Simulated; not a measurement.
Consider Sr2Nb2O7 (Cmc2_1).

```xyz
22
Lattice="1.9665 -13.3630 0.0000 1.9665 13.3630 0.0000 0.0000 0.0000 5.6830" Properties=species:S:1:pos:R:3 pbc="T T T"
Sr    1.9665   -1.3948    3.0410
Sr    1.9665    1.3948    0.1995
Sr    1.9665    5.6537    2.7707
Sr    1.9665   -5.6537    5.6122
Nb    1.9665    9.0695    2.9273
Nb    1.9665   -9.0695    0.0858
Nb    1.9665  -11.8510    3.0400
Nb    1.9665   11.8510    0.1985
O     1.9665   10.8629    1.8841
O     1.9665  -10.8629    4.7256
O     1.9665    7.9624    1.4674
O     1.9665   -7.9624    4.3089
O     1.9665   -1.2645    0.3304
O     1.9665    1.2645    3.1719
O     1.9665  -13.2035    1.6062
O     1.9665   13.2035    4.4477
O     1.9665  -10.4904    1.8024
O     1.9665   10.4904    4.6439
O     1.9665    4.0039    0.2344
O     1.9665   -4.0039    3.0759
O     1.9665   -7.6840    1.3345
O     1.9665    7.6840    4.1760
```

Geometry: measured cell, ions relaxed with LDA. The runs that relaxed it are not among those shown. PAW set soft_2, made with PBE.

Gaps computed with an electronic-structure code without a self-energy: LDA 2.65 eV, HSE06 4.11 eV and PBE0 4.87 eV.

Q: What gap should G0W0 on LDA give (4×4×2 mesh, 891 empty bands, screening to 120 eV, default PAW files)?

About 4.25 eV: on its mesh the run moves the gap from 2.65 eV by +1.60 eV. Among the scalar-relativistic levels given, HSE06 is nearest (−0.14 eV). Bands and cutoff are finite, so the gap is not at the basis limit. The miss can reach some tenths of an eV and take either sign; the mesh is an error of its own. The 4×4×2 mesh is coarse for this cell (its supercell is 11 Å along the shortest edge). The RPA ε∞ on it, from the LDA start, is 4.40, 4.86 and 4.89; such meshes misread the long-range screening, most where the gap is narrow. The many-body steps are scalar-relativistic: spin-orbit coupling is not in them.

Measured cost of this study's runs, whether or not they are used above (Sr2Nb2O7, 22 atoms, cutoff 420 eV), all on 1 × NVIDIA GB200 (shared by up to 2 runs) with 24 threads of Arm Neoverse V2, shared host:

| run | level | k-mesh | empty bands | screening cutoff | frequencies | wall time |
| --- | --- | --- | --- | --- | --- | --- |
| SCF and bands | LDA | 6×6×4 | – | – | – | 3.1 s |
| G0W0 | LDA | 4×4×2 | 891 | 120 eV | contour deformation | 83 s |
| SCF and bands | HSE06 | 4×4×4 | – | – | – | 37 s |
| SCF and bands | PBE0 | 4×4×4 | – | – | – | 36 s |

[Paths, hosts, dates, memory and timing lines, banners, echoed tables and standing remarks are left out of the program output.]

[Logs are printed without paths, hosts, clocks, repeated set-up lines and the standing remarks that a program may print on its own settings, such as how far it seeks lower states.]

[Runs of the session that timed out or met a known fault of the program may be left out.]

[Cells called generated may have been cut or substituted from an entry of the Crystallography Open Database or the Materials Project.]

[Hosts, paths, dates, database ids (printed as entryN), source tags and the programs' standing remarks are cut or masked in the printed files.]
